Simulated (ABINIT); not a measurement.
# LiF (P6_3mc): G0W0 with ABINIT, start to end

How does a plane-wave GW calculation on LiF (P6_3mc) run from the first input to the gap?

Method: LDA and many-body steps on it, plane waves, in ABINIT 10.8.3.

## (1) The starting structure

It takes space group P6_3mc (No. 186, hexagonal). Conventional cell: a = 3.061 Å, b = 3.061 Å, c = 4.807 Å, α = 90.00°, β = 90.00°, γ = 120.00°. Li has 4 F at 1.85 to 1.86 Å nearest. Nearest to F lie 4 Li at 1.85 to 1.86 Å. Farther neighbours and most contacts between anions are not listed.

The cell and positions are those that the Materials Project relaxed with its own functionals (PBE, PBE+U or r2SCAN), kept fixed. This is not the form that LiF usually takes at ambient conditions.

## (2) Ground state

This step: ABINIT 10.8.3; DFT, LDA, plane waves, norm-conserving pseudopotentials.

The ground-state density comes first.

run.abi reads:

```
acell 3*1.0 Angstrom
rprim 
  3.060939817494 -0.000000000024 0.000000000000
  -1.530469908727 2.650851641417 0.000000000000
  0.000000000000 0.000000000000 4.807324570000
ntypat 2
znucl 3 9
natom 4
typat 1 1 2 2
xred 
  0.333333333333 0.666666666667 0.381154260000
  0.666666666667 0.333333333333 0.881154260000
  0.333333333333 0.666666666667 0.993843740000
  0.666666666667 0.333333333333 0.493843740000
pp_dirpath "pseudos"
pseudos "Li.upf, F.upf"
ecut 36
ngkpt 6 6 4
nshiftk 1
shiftk 0 0 0
kptopt 1
chksymbreak 0
nband 16
occopt 1
tolvrs 1e-10
nstep 60
prtwf 0
optforces 0
optstress 0
indata_prefix "in"
outdata_prefix "out"
tmpdata_prefix "tmp"
```

Run with:

```
$ OMP_NUM_THREADS=1 mpirun -n 4 abinit run.abi > log
```

Numbers of over 12 decimals in the logs are rounded to 6 here.

The log of the run:

```text
.Version 10.8.3 of ABINIT. v10.8.2 released Aug 2026.

 Symmetries : space group P6_3 m c (#186); Bravais hP (primitive hexag.)
================================================================================
 Values of the parameters that define the memory need of the present run
     intxc =       0    ionmov =       0      iscf =       7    lmnmax =       5
     lnmax =       5     mgfft =      50  mpssoang =       3    mqgrid =    3001
     natom =       4  nloc_mem =       1    nspden =       1   nspinor =       1
    nsppol =       1      nsym =      12    n1xccc =    2501    ntypat =       2
    occopt =       1   xclevel =       1
-    mband =          16        mffmem =           1         mkmem =           6
       mpw =        2730          nfft =       51200          nkpt =          21
================================================================================
  Rough estimation (10% accuracy) of disk space for files :
================================================================================

--------------------------------------------------------------------------------
------------- Echo of variables that govern the present computation ------------
--------------------------------------------------------------------------------
 -outvars: echo values of preprocessed input variables --------
            acell      1.8897261259E+00  1.8897261259E+00  1.8897261259E+00 Bohr

      chksymbreak           0
             ecut      3.60000000E+01 Hartree
-          fftalg         312

              ixc       -1012
              kpt      0.00000000E+00  0.00000000E+00  0.00000000E+00
                       1.66666667E-01  0.00000000E+00  0.00000000E+00
                       3.33333333E-01  0.00000000E+00  0.00000000E+00
                       5.00000000E-01  0.00000000E+00  0.00000000E+00
                       1.66666667E-01  1.66666667E-01  0.00000000E+00
                       3.33333333E-01  1.66666667E-01  0.00000000E+00
                       3.33333333E-01  3.33333333E-01  0.00000000E+00
                       0.00000000E+00  0.00000000E+00  2.50000000E-01
                       1.66666667E-01  0.00000000E+00  2.50000000E-01
   [... 10 further rows ...]
                       3.33333333E-01  1.66666667E-01  5.00000000E-01
                       3.33333333E-01  3.33333333E-01  5.00000000E-01
         kptrlatt        6    0    0      0    6    0      0    0    4
          kptrlen      3.47060277E+01
P           mkmem           6
            natom           4
            nband          16
            ngfft          32      32      50
             nkpt          21
            nstep          60
             nsym          12
           ntypat           2
              occ      2.000000  2.000000  2.000000  2.000000  2.000000  2.000000
                       2.000000  2.000000  2.000000  2.000000  0.000000  0.000000
                       0.000000  0.000000  0.000000  0.000000
        optforces           0
        optstress           0
            prtwf           0
            rprim      3.0609398175E+00 -2.4000000000E-11  0.0000000000E+00
[...]
spgroup         186

           tolvrs      1.00000000E-10

             xred      3.3333333333E-01  6.6666666667E-01  3.8115426000E-01
[...]
znucl        3.00000    9.00000

================================================================================

 chkinp: Checking input parameters for consistency.

================================================================================
== DATASET  1 ==================================================================
-   mpi_nproc: 4, omp_nthreads: 1 (-1 if OMP is not activated)

--- !DatasetInfo
iteration_state: {dtset: 1, }
dimensions: {natom: 4, nkpt: 21, mband: 16, nsppol: 1, nspinor: 1, nspden: 1, mpw: 2730, }
cutoff_energies: {ecut:  36.0, pawecutdg:  -1.0, }
electrons: {nelect:   2.00000000E+01, charge:   0.00000000E+00, occopt:   1.00000000E+00, tsmear:   1.00000000E-02, }

 Real(R)+Recip(G) space primitive vectors, cartesian coordinates (Bohr,Bohr^-1):
 R(1)=  5.7843379  0.0000000  0.0000000  G(1)=  0.1728806  0.0998127  0.0000000
 R(2)= -2.8921690  5.0093836  0.0000000  G(2)=  0.0000000  0.1996254  0.0000000
 R(3)=  0.0000000  0.0000000  9.0845268  G(3)=  0.0000000  0.0000000  0.1100773
 Unit cell volume ucvol=  2.6323296E+02 bohr^3
 Angles (23,13,12)=  9.00000000E+01  9.00000000E+01  1.20000000E+02 degrees

 getcut: wavevector=  0.0000  0.0000  0.0000  ngfft=  32  32  50
         ecut(hartree)=     36.000   => boxcut(ratio)=   2.03775

--- Pseudopotential description ------------------------------------------------
- Li Generated using ONCVPSP code by D. R. Hamann
-  3.00000   3.00000  180309                  znucl, zion, pspdat
12 -1012 1 -1 1944                            pspcod,pspxc,lmax,lloc,mmax
     nproj     2     2     0
  pspatm : epsatm=    2.61415252
         --- l  ekb(1:nproj) -->
[...]
pspatm: atomic psp has been read  and splines computed

- F Generated using ONCVPSP code by D. R. Hamann
-  9.00000   7.00000  201202                  znucl, zion, pspdat
12 -1012 2 -1 824                             pspcod,pspxc,lmax,lloc,mmax
     nproj     2     2     1
  pspatm : epsatm=    4.94580260
         --- l  ekb(1:nproj) -->
[...]
2   -2.364936
 pspatm: atomic psp has been read  and splines computed

   3.02398205E+02                                ecore*ucvol(ha*bohr**3)
--------------------------------------------------------------------------------

_setup2: Arith. and geom. avg. npw (full set) are    2714.979    2714.968

================================================================================

--- !BeginCycle
iteration_state: {dtset: 1, }
solver: {iscf: 7, nstep: 60, nline: 4, wfoptalg: 0, }
tolerances: {tolvrs: 1.00E-10, }

     iter   Etot(hartree)      deltaE(h)  residm     vres2
 ETOT  1  -63.533237092190    -6.353E+01 8.383E-02 2.016E+02
 ETOT  2  -63.555154713673    -2.192E-02 7.345E-03 2.059E+02
 ETOT  3  -63.653691612650    -9.854E-02 3.367E-03 2.132E+00
 ETOT  4  -63.654606192579    -9.146E-04 4.671E-04 2.861E-03
 ETOT  5  -63.654606665932    -4.734E-07 3.372E-04 3.615E-04
 ETOT  6  -63.654606750669    -8.474E-08 5.229E-04 3.611E-06
 ETOT  7  -63.654606751186    -5.175E-10 1.309E-04 3.403E-07
 ETOT  8  -63.654606751295    -1.087E-10 5.393E-05 2.546E-09
 ETOT  9  -63.654606751296    -1.748E-12 1.241E-05 7.410E-11

 At SCF step    9       vres2   =  7.41E-11 < tolvrs=  1.00E-10 =>converged.

--- !ResultsGS
iteration_state: {dtset: 1, }
comment   : Summary of ground state results
lattice_vectors:
- [  5.7843379,  -0.0000000,   0.0000000, ]
- [ -2.8921690,   5.0093836,   0.0000000, ]
- [  0.0000000,   0.0000000,   9.0845268, ]
lattice_lengths: [   5.78434,    5.78434,    9.08453, ]
lattice_angles: [ 90.000,  90.000, 120.000, ] # degrees, (23, 13, 12)
lattice_volume:   2.6323296E+02
convergence: {deltae: -1.748E-12, res2:  7.410E-11, residm:  1.241E-05, diffor:  0.000E+00, }
etotal    :  -6.36546068E+01
entropy   :   0.00000000E+00
fermie    :  -1.01102758E-01
cartesian_stress_tensor: null
pressure_GPa: null
xred      :
- [  3.3333E-01,   6.6667E-01,   3.8115E-01, Li]
- [  6.6667E-01,   3.3333E-01,   8.8115E-01, Li]
- [  3.3333E-01,   6.6667E-01,   9.9384E-01,  F]
- [  6.6667E-01,   3.3333E-01,   4.9384E-01,  F]
cartesian_forces: null
force_length_stats: {min: null, max: null, mean: null, }

 Integrated electronic density in atomic spheres:
 ------------------------------------------------
 Atom  Sphere_radius  Integrated_density
[...]
4        2.00000          7.06302034
================================================================================

 ----iterations are completed or convergence reached----

 Mean square residual over all n,k,spin=   12.809E-08; max=  12.410E-06
 reduced coordinates (array xred) for    4 atoms
       0.333333333333      0.666666666667      0.381154260000
       0.666666666667      0.333333333333      0.881154260000
       0.333333333333      0.666666666667      0.993843740000
       0.666666666667      0.333333333333      0.493843740000
 rms dE/dt=  0.0000E+00; max dE/dt=  0.0000E+00; dE/dt below (all hartree)
    1       0.000000000000      0.000000000000      0.000000000000
    2       0.000000000000      0.000000000000      0.000000000000
    3       0.000000000000      0.000000000000      0.000000000000
    4       0.000000000000      0.000000000000      0.000000000000

 cartesian coordinates (angstrom) at end:
    1      1.333e-11     1.767234     1.832332
    2      1.530470     0.883617     4.235995
    3      1.333e-11     1.767234     4.777729
    4      1.530470     0.883617     2.374067
 length scales=  1.889726125908  1.889726125908  1.889726125908 bohr
              =  1.000000000000  1.000000000000  1.000000000000 angstroms
 prteigrs : about to open file out_EIG
 Fermi (or HOMO) energy (hartree) =  -0.10110   Average Vxc (hartree)=  -0.35315
 Eigenvalues (hartree) for nkpt=  21  k points:
 kpt#   1, nband= 16, wtk=  0.00694, kpt=  0.0000  0.0000  0.0000 (reduced coord)
  -1.54113   -1.53923   -0.79874   -0.78975   -0.18464   -0.11891   -0.11891   -0.10671
  -0.10671   -0.10110    0.17925    0.33405    0.45524    0.57215    0.57215    0.61217
 prteigrs : prtvol=0 or 1, do not print more k-points.

--- !EnergyTerms
iteration_state     : {dtset: 1, }
comment             : Components of total free energy in Hartree
kinetic             :  4.27873615363278E+01
hartree             :  1.92892086899820E+01
xc                  : -1.41115524779429E+01
Ewald energy        : -3.70533766713863E+01
psp_core            :  1.14878550845664E+00
local_psp           : -6.12394710923639E+01
non_local_psp       : -1.44755622443699E+01
total_energy        : -6.36546067512965E+01
total_energy_eV     : -1.73213009064556E+03
band_energy         : -1.09640228488403E+01

== END DATASET(S) ==============================================================
================================================================================

 -outvars: echo values of variables after computation  --------
           etotal     -6.3654606751E+01
            nband          16
             nkpt          21
          spgroup         186
 [... the other variables as echoed above ...]

 Calculation completed.
```

It took 7.6 s on 4 MPI ranks of Arm Neoverse V1, shared host; peak memory 0.28 GiB; 30 s of CPU time.

Numbers from this step:

- total energy: -1732.1301 eV
- gap: 7.629 eV
- k of the valence top: 0, 0, 0
- k of the conduction bottom: 0, 0, 0
- least direct gap: 7.629 eV

The gap is direct, at Γ.

[end of part 1 of 3]

[Paths, hosts, dates, memory and timing lines, banners, echoed tables and standing remarks are left out of the program output.]

[Logs are printed without paths, hosts, clocks, repeated set-up lines and the standing remarks that a program may print on its own settings, such as how far it seeks lower states.]

[Runs of the session that timed out or met a known fault of the program may be left out.]

[Hosts, paths, dates, database ids (printed as entryN), source tags and the programs' standing remarks are cut or masked in the printed files.]

[G0W0 gaps are taken among the corrected bands and points alone; a level outside them can change the order at an edge.]

[Where the unnamed code stands beside ABINIT at settings called matched, ABINIT's density can come from a denser mesh and the files from another edition; pairs whose starting gaps differed by over 0.03 eV were left out, so agreement reads better than it is.]
